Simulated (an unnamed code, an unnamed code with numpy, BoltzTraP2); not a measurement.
# BN: deformation potentials from strained cells, part 2 of 2

What does a small strain do to the gap and valleys of BN? The cell was relaxed beforehand at this level; its volume lies 7.3 % under that of the starting entry.

unnamed code; DFT LDA, scalar-relativistic, plane waves, PAW.

So far. Step 5 (Strained cell: uniform, -0.5 %): The pressure is 3.92 GPa.

### 10. Strained cell: along z, +0.5 %

A stretch along z gives the potentials and stresses for that axis.

The cell differs from the one that the last finished run ended in (a 3.908 → 3.927 Å, b 2.487 → 2.497 Å, c 3.491 → 3.506 Å).

File input.yaml:

```yaml
crystal:
  lattice:
    - [0.0, 3.2774351242, 2.1640820708]
    - [1.2451253336, 0.0, 2.1640820708]
    - [1.2451253336, 3.2774351242, 0.0]
  atoms:
    - { symbol: B, position: [0.0001256928, 0.0001256928, 0.9998743072] }
    - { symbol: "N", position: [0.6665743072, 0.6665743072, 0.3334256928] }
kpoints:
  mp_grid: { grid: [8, 8, 8] }
hamiltonian:
  xc: lda
scf:
  occupations: { method: gaussian, width: 0.01 }
  n_extra_bands: 6
output:
  forces: true
  stress: true
  eigenvalues: true
  eigenstates:
    kpoints:
      - [0.0, 0.5, 0.5]
      - [-0.499390606, 0.36444847, -0.134953793]
      - [-0.499390606, -0.364436813, 0.136160924]
  write_potential: true
  volumetric_format: npy
relax:
  adjacent_minimum: "off"
  f_tol: 0.002
  max_steps: 30
```

Run with:

```sh
dft run input.yaml --threads 2 --pin off --max-ram 5120MiB --backend cpu --events-out ev --progress --plain --runs-dir out
```

Numbers of over 12 decimals in the logs are rounded to 6 here.

The program printed:

```text
[...]
Crystal: 2 atoms, lattice volume = 17.662 Å³
Basis set: ecut = 420 eV, 333 PW (Γ)
Bands: 10, of which v1, the nominal top of the filled ones, is band 4 counted from 1 (3 counted from 0)
Symmetry: 4 space group operations
[...]
k-points: 95 of 512 (time reversal used)
[...]
-0.000000      -0.000000      -4.532041
  P = ⅓ Tr σ = -1.8623 GPa (-18.623 kbar)
--- Band table (eV; the first three rows and the last of 95) ---
[...]
--- Relaxed structure (4 steps of the walk, 4 accepted, 0 SCFs on fresh bases) ---
  F+E_penalty+E_count = -526.34204552 eV   max|allowed force component| = 2.061e-4 eV/Å
  atoms:
    - { symbol: B, position: [-5.0479387737243756e-5, -5.047938773702171e-5, 1.000050] }
    - { symbol: N, position: [0.666750, 0.666750, 0.333250] }
[key lines of the parts left out:]
SCF converged after 2 iterations
Free energy (F): -526.342046 eV
Fermi energy:    6.548423 eV
```

It took 3.7 s on 2 threads of Arm Neoverse V2, shared host; peak memory 0.28 GiB; 7 s of CPU time.

From the run's Fermi level; bands 1 to 4 are filled. Levels at the listed points:

```csv
k1,k2,k3,band 2 (eV),band 3 (eV),band 4 (eV),band 5 (eV),band 6 (eV),band 7 (eV)
0,0.5,0.5,-10.62,-6.028,-3.513,1.624,8.264,12.9
-0.4994,0.3644,-0.135,-10.15,-8.583,-1.609,3.369,10.39,11.74
-0.4994,-0.3644,0.1362,-10.15,-8.583,-1.609,3.369,10.39,11.74
```

### 11. Strained cell: along z, -0.5 %

The same strain reversed: the difference of the two runs gives the linear term.

The cell differs from the one that the last finished run ended in (a 3.927 → 3.916 Å, b 2.497 → 2.478 Å, β 38.7 → 38.5°, γ 61.5 → 61.8°).

input.yaml, as its differences from that of step 10:

```diff
@@ -2,4 +2,4 @@
   lattice:
-    - [0.0, 3.2774351242, 2.1640820708]
-    - [1.2451253336, 0.0, 2.1640820708]
+    - [0.0, 3.2774351242, 2.1425489159]
+    - [1.2451253336, 0.0, 2.1425489159]
     - [1.2451253336, 3.2774351242, 0.0]
```

The program printed:

```text
[...]
Crystal: 2 atoms, lattice volume = 17.487 Å³
Basis set: ecut = 420 eV, 329 PW (Γ)
Bands: 10, of which v1, the nominal top of the filled ones, is band 4 counted from 1 (3 counted from 0)
Symmetry: 4 space group operations
[...]
k-points: 95 of 512 (time reversal used)
[...]
0.000000      -0.000000       4.622465
  P = ⅓ Tr σ = 1.8982 GPa (18.982 kbar)
--- Band table (eV; the first three rows and the last of 95) ---
[...]
--- Relaxed structure (4 steps of the walk, 4 accepted, 0 SCFs on fresh bases) ---
  F+E_penalty+E_count = -526.34198646 eV   max|allowed force component| = 1.376e-4 eV/Å
  atoms:
    - { symbol: B, position: [0.000315663, 0.000315663, 0.999684] }
    - { symbol: N, position: [0.666384, 0.666384, 0.333616] }
[key lines of the parts left out:]
SCF converged after 2 iterations
Free energy (F): -526.341986 eV
Fermi energy:    6.683988 eV
```

Wall time 3.5 s (2 threads); peak memory 0.28 GiB; 6.6 s of CPU time.

From the run's Fermi level; bands 1 to 4 are filled. Levels at the listed points:

```csv
k1,k2,k3,band 2 (eV),band 3 (eV),band 4 (eV),band 5 (eV),band 6 (eV),band 7 (eV)
0,0.5,0.5,-10.69,-6.216,-3.515,1.662,8.165,12.89
-0.4994,0.3644,-0.135,-10.25,-8.695,-1.652,3.347,10.5,11.77
-0.4994,-0.3644,0.1362,-10.25,-8.695,-1.652,3.347,10.5,11.77
```

### 12. Deformation potentials

Levels of different cells share no zero. Differences between bands need none; single edges are taken against the potential at the nuclei.

This step: DFT LDA, scalar-relativistic, plane waves, PAW (unnamed code with numpy post-processing).

This step gave:

- conduction volume potential: 3.154 eV, from the electrostatic potential at the nuclei
- valence volume potential: 3.118 eV, from the electrostatic potential at the nuclei
- longitudinal constants: 909.4, 27.4, 915.5 GPa, along x, y and z of the run's Cartesian frame, ions relaxed
- modulus for uniform scaling (Voigt): 254.2 GPa
- bulk modulus: 26 GPa
- volume deformation potential of the gap: 0.036 eV, dE_gap/dlnV

Central differences at +-0.005; hydro per unit volume strain; mean over a degenerate set; potential at the nuclei: smooth potential under a Gaussian of 0.2 Å, mean over atoms; neither reference gives absolute potentials. Deformation, by row:

```csv
strain,band,point,kx (Å⁻¹),ky (Å⁻¹),kz (Å⁻¹),"dE/d(strain), from the electrostatic potential at the nuclei (eV)",the same from the deepest semicore band (eV),lowest branch less the mean (eV),highest branch less the mean (eV)
hydro,conduction,T,0,0.959,-1.459,3.154,-,-,-
hydro,valence,"(-0.5,-0.64,-0.14)",-0.684,0.001,-1.459,3.118,-,-,-
xx,conduction,T,0,0.959,-1.459,8.275,-,-,-
xx,valence,"(-0.5,-0.64,-0.14)",-0.684,0.001,-1.459,6.063,-,-,-
yy,conduction,T,0,0.959,-1.459,4.341,-,-,-
yy,valence,"(-0.5,-0.64,-0.14)",-0.684,0.001,-1.459,-1.638,-,-,-
zz,conduction,T,0,0.959,-1.459,-3.149,-,-,-
zz,valence,"(-0.5,-0.64,-0.14)",-0.684,0.001,-1.459,4.924,-,-,-
```

One per cent more volume, by uniform scaling, moves the gap of 3.27 eV by +0 meV.

### 13. Outcome

```
conduction volume potential             : 3.154 eV, from the electrostatic potential at the nuclei
valence volume potential                : 3.118 eV, from the electrostatic potential at the nuclei
longitudinal constants                  : 909.4, 27.4, 915.5 GPa, along x, y and z of the run's Cartesian frame, ions relaxed
modulus for uniform scaling (Voigt)     : 254.2 GPa
bulk modulus                            : 26 GPa
volume deformation potential of the gap : 0.036 eV, dE_gap/dlnV
```

What this shows: The gap changes by 0.04 eV per unit of uniform volume strain; no pressure coefficient is given, since the simple scheme used here fails for monoclinic and triclinic cells, for very soft cells and where levels near the edge can cross. The gap hardly moves with uniform scaling of the cell. Differences between bands need no reference. Shifts of a single edge depend on the reference, and the one used here is not absolute.

[Launcher and loader lines and one remark on files are left out of these logs.]

[Logs are printed without paths, hosts, clocks, repeated set-up lines and the standing remarks that a program may print on its own settings, such as how far it seeks lower states.]

[Hosts, paths, dates, database ids (printed as entryN), source tags and the programs' standing remarks are cut or masked in the printed files.]
